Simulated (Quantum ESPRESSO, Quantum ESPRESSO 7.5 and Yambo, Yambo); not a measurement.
# A GW chain in Yambo: MoSeS (2H monolayer (Janus))

Wanted: ground state, empty states, screening and self-energy for MoSeS (2H monolayer (Janus)).

Main program and level: Quantum ESPRESSO 7.5 and Yambo 5.3.0; PBE and many-body steps on it, plane waves.

**Experimental background.**

- Gap 1.755 eV: optical gap, A-exciton transition energy from PL; photoluminescence; 77 K; monolayer (exfoliated MoSe2 monolayer thermally sulfurized at 800 C) on SiO2/Si (“Lifetime of Excitons in Janus Monolayer MoSSe Prepared from Exfoliated MoSe2”, 2021, arxiv:2112.11211).

This is a report of a sequence of runs, with most program output left out.

### Step 1. The starting structure

The cell holds 3 atoms: 1 Mo, 1 S and 1 Se. Cell: a = 3.252 Å, b = 3.252 Å, c = 16.000 Å, α = 90.0°, β = 90.0°, γ = 120.0°. Vacuum lies along c.

The structure was relaxed with PBE. The runs that relaxed it are not among those shown.

### Step 2. Ground state

This step: Quantum ESPRESSO 7.5; DFT, PBE, plane waves, norm-conserving pseudopotentials.

The ground-state density comes first.

pw.in

```
&control
  calculation = 'scf'
  prefix = 'x'
  outdir = 'o'
  pseudo_dir = 'pseudo'
/
&system
  ibrav = 0
  nat = 3
  ntyp = 3
  ecutwfc = 104.0
  nbnd = 27
  force_symmorphic = .true.
/
&electrons
  conv_thr = 1e-10
  electron_maxstep = 80
  mixing_beta = 0.5
/
ATOMIC_SPECIES
  Mo 95.95 Mo.upf
  S 32.06 S.upf
  Se 78.971 Se.upf
CELL_PARAMETERS angstrom
  3.2520934901 -0.0000000000 0.0000000000
  -1.6260467450 2.8163955779 0.0000000000
  0.0000000000 0.0000000000 16.0000000000
ATOMIC_POSITIONS crystal
  Mo 0.3333333333 0.6666666667 0.5036921171
  S 0.6666666667 0.3333333333 0.5991880255
  Se 0.6666666667 0.3333333333 0.3971198574
K_POINTS automatic
  12 12 1 0 0 0
```

Started as:

```console
$ OMP_NUM_THREADS=1 mpirun -n 8 pw.x -nk 8 -in pw.in > pw.out
```

The job ended after 18 s (8 MPI ranks of Intel Xeon 6975P-C (Granite Rapids), shared host; peak memory 1.4 GiB; 2.4 min of CPU time).

Numbers from this step:

```yaml
total_energy: -11419.6235 eV
gap: 1.560 eV
k_of_the_valence_top: 0, 0, 0
k_of_the_conduction_bottom: 0.3333, 0.3333, 0
least_direct_gap: 1.566 eV
```

The gap is indirect, with the least direct gap 0.006 eV higher.

### Step 3. Bands along the symmetry lines

Levels along a band path, at the cheap level, show where the edges lie and whether the meshes to come will hold them.

pw.in

```
&control
  calculation = 'bands'
  prefix = 'x'
  outdir = 'o'
  pseudo_dir = 'pseudo'
/
&system
  ibrav = 0
  nat = 3
  ntyp = 3
  ecutwfc = 104.0
  nbnd = 28
  force_symmorphic = .true.
/
&electrons
  conv_thr = 1e-9
  electron_maxstep = 80
  diago_full_acc = .true.
  diago_thr_init = 5e-6
/
ATOMIC_SPECIES
  Mo 95.95 Mo.upf
  S 32.06 S.upf
  Se 78.971 Se.upf
CELL_PARAMETERS angstrom
  3.2520934901 -0.0000000000 0.0000000000
  -1.6260467450 2.8163955779 0.0000000000
  0.0000000000 0.0000000000 16.0000000000
ATOMIC_POSITIONS crystal
  Mo 0.3333333333 0.6666666667 0.5036921171
  S 0.6666666667 0.3333333333 0.5991880255
  Se 0.6666666667 0.3333333333 0.3971198574
K_POINTS crystal
  25
  0.00000000 0.00000000 0.00000000 1
  0.06250000 0.00000000 0.00000000 1
  0.12500000 0.00000000 0.00000000 1
  0.18750000 0.00000000 0.00000000 1
  0.25000000 0.00000000 0.00000000 1
  0.31250000 0.00000000 0.00000000 1
  0.37500000 0.00000000 0.00000000 1
  0.43750000 0.00000000 0.00000000 1
  0.50000000 0.00000000 0.00000000 1
  0.47916667 0.04166667 0.00000000 1
  0.45833333 0.08333333 0.00000000 1
  0.43750000 0.12500000 0.00000000 1
  0.41666666 0.16666666 0.00000000 1
  0.39583333 0.20833333 0.00000000 1
  0.37500000 0.25000000 0.00000000 1
  0.35416666 0.29166666 0.00000000 1
  0.33333333 0.33333333 0.00000000 1
  0.29166666 0.29166666 0.00000000 1
  0.25000000 0.25000000 0.00000000 1
  0.20833333 0.20833333 0.00000000 1
  0.16666666 0.16666666 0.00000000 1
  0.12500000 0.12500000 0.00000000 1
  0.08333333 0.08333333 0.00000000 1
  0.04166667 0.04166667 0.00000000 1
  0.00000000 0.00000000 0.00000000 1
```

Run time: 6.5 s. Hardware: 8 MPI ranks; peak memory 1.1 GiB; 51 s of CPU time.

Numbers from this step:

```yaml
gap: 1.560 eV
k_of_the_valence_top: 0, 0, 0
k_of_the_conduction_bottom: 0.3333, 0.3333, 0
least_direct_gap: 1.566 eV
```

The gap is 1.560 eV, as in the run before at this level.

The electronic bands at the labelled points (eV, zero at the top of the highest filled band):

| point | band 19 | band 20 | band 21 | band 22 | band 23 | band 24 | band 25 | band 26 |
| --- | --- | --- | --- | --- | --- | --- | --- | --- |
| Γ | -1.88 | -1.19 | -1.19 | 0.00 | 2.80 | 2.80 | 3.13 | 3.13 |
| halfway | -2.38 | -1.44 | -1.40 | -0.64 | 1.93 | 2.33 | 2.81 | 3.72 |
| M | -2.95 | -1.86 | -0.76 | -0.61 | 2.07 | 2.49 | 3.68 | 4.16 |
| halfway | -3.03 | -2.28 | -1.86 | -0.24 | 1.96 | 2.78 | 3.32 | 4.14 |
| K | -3.45 | -2.87 | -2.09 | -0.01 | 1.56 | 2.84 | 3.30 | 4.59 |
| halfway | -3.01 | -1.78 | -1.15 | -0.59 | 1.73 | 2.30 | 2.61 | 4.00 |
| Γ | -1.88 | -1.19 | -1.19 | 0.00 | 2.80 | 2.80 | 3.13 | 3.13 |

### Step 4. Empty states on the mesh, 6×6×1 mesh, 90 bands

The sums over transitions need many empty states on a uniform mesh; this step solves for them.

pw.in

```
&control
  calculation = 'nscf'
  prefix = 'x'
  outdir = 'o'
  pseudo_dir = 'pseudo'
/
&system
  ibrav = 0
  nat = 3
  ntyp = 3
  ecutwfc = 104.0
  nbnd = 90
  force_symmorphic = .true.
/
&electrons
  conv_thr = 1e-9
  electron_maxstep = 80
  diago_full_acc = .true.
  diago_thr_init = 5e-6
/
ATOMIC_SPECIES
  Mo 95.95 Mo.upf
  S 32.06 S.upf
  Se 78.971 Se.upf
CELL_PARAMETERS angstrom
  3.2520934901 -0.0000000000 0.0000000000
  -1.6260467450 2.8163955779 0.0000000000
  0.0000000000 0.0000000000 16.0000000000
ATOMIC_POSITIONS crystal
  Mo 0.3333333333 0.6666666667 0.5036921171
  S 0.6666666667 0.3333333333 0.5991880255
  Se 0.6666666667 0.3333333333 0.3971198574
K_POINTS automatic
  6 6 1 0 0 0
```

Started as:

```console
$ OMP_NUM_THREADS=1 mpirun -n 8 pw.x -nk 4 -in pw.in > pw.out
```

Run time: 8.4 s. Hardware: 8 MPI ranks; peak memory 1.1 GiB.

Numbers from this step:

```yaml
gap: 1.560 eV
k_of_the_valence_top: 0, 0, 0
k_of_the_conduction_bottom: 0.3333, 0.3333, 0
least_direct_gap: 1.566 eV
k_points_computed: 7
lowest_point_of_the_top_converged_band_above_the_valence_top: 31.52 eV
```

On this mesh the gap is 1.560 eV.

### Step 5. Conversion and set-up

This step: Yambo 5.3.0; conversion and set-up on PBE, plane waves, norm-conserving pseudopotentials.

The states are converted to the many-body program's format and the q mesh is built.

Started as:

```console
$ (cd o/x.save; p2y > p2y.log; mv SAVE ../..); yambo > setup.log
```

### Step 6. Screening and self-energy, 6×6×1 mesh, 90 bands, screening to 108.8 eV

G0W0 replaces the xc potential by the self-energy, built once from these orbitals. Only a window of levels is corrected, while the sums run over the empty bands that the input names.

This step: G0W0 on PBE, plane waves, norm-conserving pseudopotentials.

gw1.in

```
HF_and_locXC
gw0
dyson
ppa
em1d
rim_cut
rim_w
RandQpts= 3000000
RandGvec= 100 RL
CUTGeo= "slab z"
RandGvecW= 9 RL
EXXRLvcs= 104 Ry
VXCRLvcs= 416 Ry
Chimod= "HARTREE"
% BndsRnXp
 1 | 90 |
%
NGsBlkXp= 8 Ry
% LongDrXp
 1 | 1 | 0 |
%
% GbndRnge
 1 | 90 |
%
DysSolver= "n"
ExtendOut
PPAPntXp= 27.21138 eV
% QPkrange
 1 | 1 | 21 | 24 |
 7 | 7 | 21 | 24 |
%
```

Started as:

```console
$ OMP_NUM_THREADS=2 mpirun -n 4 yambo -F gw1.in -J gw1 -C gw1 > gw1.log
```

Numbers from this step:

| Property | Result |
| --- | --- |
| G0W0 gap on the points computed | 2.430 eV |
| starting gap on the mesh | 1.560 eV |
| k of the valence top | 0.3333, 0.3333, 0 |
| k of the conduction bottom | 0.3333, 0.3333, 0 |
| least direct G0W0 gap on the computed points | 2.430 eV |
| Z at the valence top | 0.7376 |
| Z at the conduction bottom | 0.7319 |

The gap on the mesh goes from 1.56 eV to 2.43 eV, a correction of +0.87 eV.

Limits: finite bands, cutoff and mesh; no spin-orbit coupling. v1 is the top filled band, c1 the lowest empty one. Levels before and after the correction, in eV, zero at the valence-band top of each column:

|  | conduction bottom | valence top |
| --- | --- | --- |
| Kohn-Sham | 1.56 | 0.00 |
| G0W0 | 2.43 | 0.00 |

|  | level | energy (eV) |
| --- | --- | --- |
| Kohn-Sham | (0.333 0.333 0) v2 | -2.089 |
| Kohn-Sham | (0.333 0.333 0) v1 | -0.006 |
| Kohn-Sham | (0.333 0.333 0) c1 | 1.560 |
| Kohn-Sham | (0.333 0.333 0) c2 | 2.838 |
| G0W0 | (0.333 0.333 0) v2 | -2.567 |
| G0W0 | (0.333 0.333 0) v1 | 0.000 |
| G0W0 | (0.333 0.333 0) c1 | 2.430 |
| G0W0 | (0.333 0.333 0) c2 | 3.621 |

### Step 7. Where the time went

Times are wall times on the hardware named with each run, good to a factor of about two.

| step | time | memory (GiB) |
| --- | --- | --- |
| ground state | 18 s | 1.4 |
| bands along the symmetry lines | 6.5 s | 1.1 |
| empty states on the mesh | 8.4 s | 1.1 |

### Step 8. What came out

```yaml
pbe_gap: 1.56 eV, indirect (only 6 meV under the direct gap)
g0w0_gap_on_the_mesh: 2.43 eV
gw_settings: 6×6×1 mesh, 90 bands, screening to 108.8 eV, Godby-Needs plasmon pole
known_limits: not at the basis limit; no spin-orbit coupling
```

In words: G0W0 moves the gap on the mesh from 1.56 eV to 2.43 eV (+0.87 eV), with Z of 0.74 and 0.73 at the edges. Only 2 of the mesh's irreducible points were corrected, so a valley elsewhere could overtake. The dearest step here is «screening and self-energy». Against experiment, by G0W0@PBE: the direct gap of 2.43 eV lies +0.68 eV from the measured 1.755 eV (exciton, 77 K, on SiO2/Si, 2021). An exciton line or allowed optical edge lies below the quasiparticle gap by the binding energy; a forbidden edge can push the onset above it. The computed sheet is free-standing; a substrate or cover screens it further and lowers both gap and binding, while the exciton line moves little. The calculation has static nuclei and no excitons; a measured gap holds zero-point and thermal motion, which mostly lowers it. Bands and cutoff are finite, so the gap is not at the basis limit. The miss can reach some tenths of an eV and take either sign; the mesh is an error of its own. In the G0W0 run levels were corrected at 2 k points alone, so a gap called «on the mesh» is the least over those, and an edge elsewhere would be missed. The many-body steps are scalar-relativistic: spin-orbit coupling is not in them.

[Paths, hosts, dates, memory and timing lines, banners, echoed tables and standing remarks are left out of the program output.]

[Logs are printed without paths, hosts, clocks, repeated set-up lines and the standing remarks that a program may print on its own settings, such as how far it seeks lower states.]

[Runs of the session that timed out or met a known fault of the program may be left out.]

[Hosts, paths, dates, database ids (printed as entryN), source tags and the programs' standing remarks are cut or masked in the printed files.]
